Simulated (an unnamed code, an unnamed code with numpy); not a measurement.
# Rb2Te: the band gap under zero-point and thermal motion, part 4 of 4

Wanted: the zero-point renormalisation and temperature dependence of the gap of Rb2Te. The cell was relaxed beforehand at this level; its volume lies 10.1 % under that of the starting entry.

unnamed code; DFT LDA, scalar-relativistic, plane waves, PAW.

So far. Step 8 (Displaced supercell, sign -1): The run ends at a pressure of 0.05 GPa.

**11. The crystal at rest, 81 atoms**

System of this step: Rb2Te. The cell holds 81 atoms: 54 Rb and 27 Te. Its edges and angles: a = 17.531 Å, b = 17.531 Å, c = 17.531 Å, α = 60.0°, β = 60.0°, γ = 60.0°. It derives from Rb2Te, repeated 3×3×3.

Input file input.yaml:

```yaml
crystal:
  lattice:
    - [0.0, 12.3963288201, 12.3963288201]
    - [12.3963288201, 0.0, 12.3963288201]
    - [12.3963288201, 12.3963288201, 0.0]
  atoms:
    - { symbol: Rb, position: [0.0833333333, 0.0833333333, 0.0833333333] }
    - { symbol: Rb, position: [0.4166666667, 0.0833333333, 0.0833333333] }
    - { symbol: Rb, position: [0.75, 0.0833333333, 0.0833333333] }
    - { symbol: Rb, position: [0.0833333333, 0.4166666667, 0.0833333333] }
    - { symbol: Rb, position: [0.4166666667, 0.4166666667, 0.0833333333] }
    - { symbol: Rb, position: [0.75, 0.4166666667, 0.0833333333] }
    - { symbol: Rb, position: [0.0833333333, 0.75, 0.0833333333] }
    - { symbol: Rb, position: [0.4166666667, 0.75, 0.0833333333] }
    - { symbol: Rb, position: [0.75, 0.75, 0.0833333333] }
    - { symbol: Rb, position: [0.0833333333, 0.0833333333, 0.4166666667] }
    - { symbol: Rb, position: [0.4166666667, 0.0833333333, 0.4166666667] }
    - { symbol: Rb, position: [0.75, 0.0833333333, 0.4166666667] }
    - { symbol: Rb, position: [0.0833333333, 0.4166666667, 0.4166666667] }
    - { symbol: Rb, position: [0.4166666667, 0.4166666667, 0.4166666667] }
    - { symbol: Rb, position: [0.75, 0.4166666667, 0.4166666667] }
    - { symbol: Rb, position: [0.0833333333, 0.75, 0.4166666667] }
    - { symbol: Rb, position: [0.4166666667, 0.75, 0.4166666667] }
    - { symbol: Rb, position: [0.75, 0.75, 0.4166666667] }
    - { symbol: Rb, position: [0.0833333333, 0.0833333333, 0.75] }
    - { symbol: Rb, position: [0.4166666667, 0.0833333333, 0.75] }
    - { symbol: Rb, position: [0.75, 0.0833333333, 0.75] }
    - { symbol: Rb, position: [0.0833333333, 0.4166666667, 0.75] }
    - { symbol: Rb, position: [0.4166666667, 0.4166666667, 0.75] }
    - { symbol: Rb, position: [0.75, 0.4166666667, 0.75] }
    - { symbol: Rb, position: [0.0833333333, 0.75, 0.75] }
    - { symbol: Rb, position: [0.4166666667, 0.75, 0.75] }
    - { symbol: Rb, position: [0.75, 0.75, 0.75] }
    - { symbol: Rb, position: [0.25, 0.25, 0.25] }
    - { symbol: Rb, position: [0.5833333333, 0.25, 0.25] }
    - { symbol: Rb, position: [0.9166666667, 0.25, 0.25] }
    - { symbol: Rb, position: [0.25, 0.5833333333, 0.25] }
    - { symbol: Rb, position: [0.5833333333, 0.5833333333, 0.25] }
    - { symbol: Rb, position: [0.9166666667, 0.5833333333, 0.25] }
    - { symbol: Rb, position: [0.25, 0.9166666667, 0.25] }
    - { symbol: Rb, position: [0.5833333333, 0.9166666667, 0.25] }
    - { symbol: Rb, position: [0.9166666667, 0.9166666667, 0.25] }
    - { symbol: Rb, position: [0.25, 0.25, 0.5833333333] }
    - { symbol: Rb, position: [0.5833333333, 0.25, 0.5833333333] }
    - { symbol: Rb, position: [0.9166666667, 0.25, 0.5833333333] }
    - { symbol: Rb, position: [0.25, 0.5833333333, 0.5833333333] }
    - { symbol: Rb, position: [0.5833333333, 0.5833333333, 0.5833333333] }
    - { symbol: Rb, position: [0.9166666667, 0.5833333333, 0.5833333333] }
    - { symbol: Rb, position: [0.25, 0.9166666667, 0.5833333333] }
    - { symbol: Rb, position: [0.5833333333, 0.9166666667, 0.5833333333] }
    - { symbol: Rb, position: [0.9166666667, 0.9166666667, 0.5833333333] }
    - { symbol: Rb, position: [0.25, 0.25, 0.9166666667] }
    - { symbol: Rb, position: [0.5833333333, 0.25, 0.9166666667] }
    - { symbol: Rb, position: [0.9166666667, 0.25, 0.9166666667] }
    - { symbol: Rb, position: [0.25, 0.5833333333, 0.9166666667] }
    - { symbol: Rb, position: [0.5833333333, 0.5833333333, 0.9166666667] }
    - { symbol: Rb, position: [0.9166666667, 0.5833333333, 0.9166666667] }
    - { symbol: Rb, position: [0.25, 0.9166666667, 0.9166666667] }
    - { symbol: Rb, position: [0.5833333333, 0.9166666667, 0.9166666667] }
    - { symbol: Rb, position: [0.9166666667, 0.9166666667, 0.9166666667] }
    - { symbol: Te, position: [0.0, 0.0, 0.0] }
    - { symbol: Te, position: [0.3333333333, 0.0, 0.0] }
    - { symbol: Te, position: [0.6666666667, 0.0, 0.0] }
    - { symbol: Te, position: [0.0, 0.3333333333, 0.0] }
    - { symbol: Te, position: [0.3333333333, 0.3333333333, 0.0] }
    - { symbol: Te, position: [0.6666666667, 0.3333333333, 0.0] }
    - { symbol: Te, position: [0.0, 0.6666666667, 0.0] }
    - { symbol: Te, position: [0.3333333333, 0.6666666667, 0.0] }
    - { symbol: Te, position: [0.6666666667, 0.6666666667, 0.0] }
    - { symbol: Te, position: [0.0, 0.0, 0.3333333333] }
    - { symbol: Te, position: [0.3333333333, 0.0, 0.3333333333] }
    - { symbol: Te, position: [0.6666666667, 0.0, 0.3333333333] }
    - { symbol: Te, position: [0.0, 0.3333333333, 0.3333333333] }
    - { symbol: Te, position: [0.3333333333, 0.3333333333, 0.3333333333] }
    - { symbol: Te, position: [0.6666666667, 0.3333333333, 0.3333333333] }
    - { symbol: Te, position: [0.0, 0.6666666667, 0.3333333333] }
    - { symbol: Te, position: [0.3333333333, 0.6666666667, 0.3333333333] }
    - { symbol: Te, position: [0.6666666667, 0.6666666667, 0.3333333333] }
    - { symbol: Te, position: [0.0, 0.0, 0.6666666667] }
    - { symbol: Te, position: [0.3333333333, 0.0, 0.6666666667] }
    - { symbol: Te, position: [0.6666666667, 0.0, 0.6666666667] }
    - { symbol: Te, position: [0.0, 0.3333333333, 0.6666666667] }
    - { symbol: Te, position: [0.3333333333, 0.3333333333, 0.6666666667] }
    - { symbol: Te, position: [0.6666666667, 0.3333333333, 0.6666666667] }
    - { symbol: Te, position: [0.0, 0.6666666667, 0.6666666667] }
    - { symbol: Te, position: [0.3333333333, 0.6666666667, 0.6666666667] }
    - { symbol: Te, position: [0.6666666667, 0.6666666667, 0.6666666667] }
kpoints:
  mp_grid: { grid: [1, 1, 1] }
hamiltonian:
  xc: lda
scf:
  occupations: { method: gaussian, width: 0.01 }
  n_extra_bands: 20
output:
  stress: true
  eigenvalues: true
  eigenstates:
    kpoints: [[0.0, 0.5, 0.5], [0.5, 0.0, 0.5], [0.5, 0.5, 0.0], [0.0, 0.0, 0.0]]
```

On the command line:

```sh
dft run input.yaml --threads 16 --pin off --max-ram 61440MiB --backend cuda --events-out ev --progress --plain --runs-dir out --max-vram 78GiB
```

Numbers of over 12 decimals in the logs are rounded to 6 here.

Output:

```text
[...]
GPU FFT provider: cuFFT
GPU libraries: cuBLAS 13.8.1, cuFFT 12.4.0, cuSOLVER 12.3.2
[...]
Crystal: 81 atoms, lattice volume = 3809.862 Å³
Basis set: ecut = 420 eV, 74825 PW (Γ)
Bands: 479, of which v1, the nominal top of the filled ones, is band 459 counted from 1 (458 counted from 0)
Symmetry: 1296 space group operations
[...]
k-points: 1
[...]
Internal energy: -355637.615270 eV  (E = F + TS)
E sigma→0 (E₀):  -355637.615270 eV
Fermi energy:    4.103974 eV
[...]
--- Stress (GPa, compression-positive) ---
       -0.011214      -0.000000      -0.000000
        0.000000      -0.011214       0.000000
        0.000000      -0.000000      -0.011214
  P = ⅓ Tr σ = -0.0112 GPa (-0.112 kbar)
--- Band table (eV) ---
  k-point 0: bands = [... 455 lower, 3.1694, 3.1694, 3.1694, 3.1694, 5.0384, 6.3542, 6.3542, 6.3542, ... 16 higher]
[key lines of the parts left out:]
SCF converged after 7 iterations
Free energy (F): -355637.615270 eV
```

It took 4.4 s on 1 × NVIDIA GB200 with 16 threads of Arm Neoverse V2, shared host; peak memory 1.8 GiB.

Numbers from this step:

| Quantity | Value |
| --- | --- |
| free energy | -355637.6153 eV |
| pressure | -0.01121 GPa |
| energy per atom | -4390.5878 eV |

The run ends at a pressure of -0.01 GPa.

**12. The gap's renormalisation, supercell 3×3×3, supercell k mesh 1×1×1**

This step: DFT LDA, scalar-relativistic, plane waves, PAW (unnamed code with numpy post-processing).

This step gave:

```yaml
gap_at_rest: 1.805 eV
atoms: 81
zero_point_renormalisation: -29.5 meV
froehlich_term_left_out: -88.4 meV at 0 K: isotropic Froehlich term of the waves longer than the supercell, not in the shifts above
```

Fixed cell; edges from the mean electrostatic potential; means over the degenerate sets; no Froehlich term for waves longer than the supercell. Renormalisation, by row:

| T (K) | pairs of lines | gap shift (meV) | standard error (meV) | valence edge (meV) | conduction edge (meV) | potential energy (meV/atom) | harmonic value (meV/atom) | pressure change (GPa) |
| --- | --- | --- | --- | --- | --- | --- | --- | --- |
| 0 | 3 | -29.5 | 0.8 | 23 | -6.5 | 6.42 | 6.38 | 0.05 |
| 300 | 3 | -149.4 | 6.1 | 109 | -40.5 | 39.5 | 38.69 | 0.24 |
| 600 | 3 | -283.8 | 8.9 | 205.2 | -78.6 | 79.87 | 76.79 | 0.49 |

**13. What came out**

- gap shift at 0 K, 2×2×2 cells (24 atoms): -15 meV ± 0
- gap shift at 0 K, 3×3×3 cells (81 atoms): -30 meV ± 1
- gap shift at 300 K, 3×3×3 cells (81 atoms): -149 meV ± 6
- gap shift at 600 K, 3×3×3 cells (81 atoms): -284 meV ± 9

In words: Zero-point motion shifts the gap of Rb2Te by about -30 meV in a supercell of 81 atoms. From 0 to 600 K the vibrations narrow the gap by 254 meV at fixed cell. The zero-point shift moves from -15 to -30 meV between the smallest and the largest supercell, so size matters more than the noise. The crystal is polar: long-wave LO modes that the supercell lacks would add about -88 meV at 0 K by a Fröhlich model. The method is adiabatic and samples the harmonic distribution with a few configurations. Spin–orbit coupling is left out, which can shift and split bands of the heavier elements.

[Launcher and loader lines and one remark on files are left out of these logs.]

[Logs are printed without paths, hosts, clocks, repeated set-up lines and the standing remarks that a program may print on its own settings, such as how far it seeks lower states.]

[Hosts, paths, dates, database ids (printed as entryN), source tags and the programs' standing remarks are cut or masked in the printed files.]
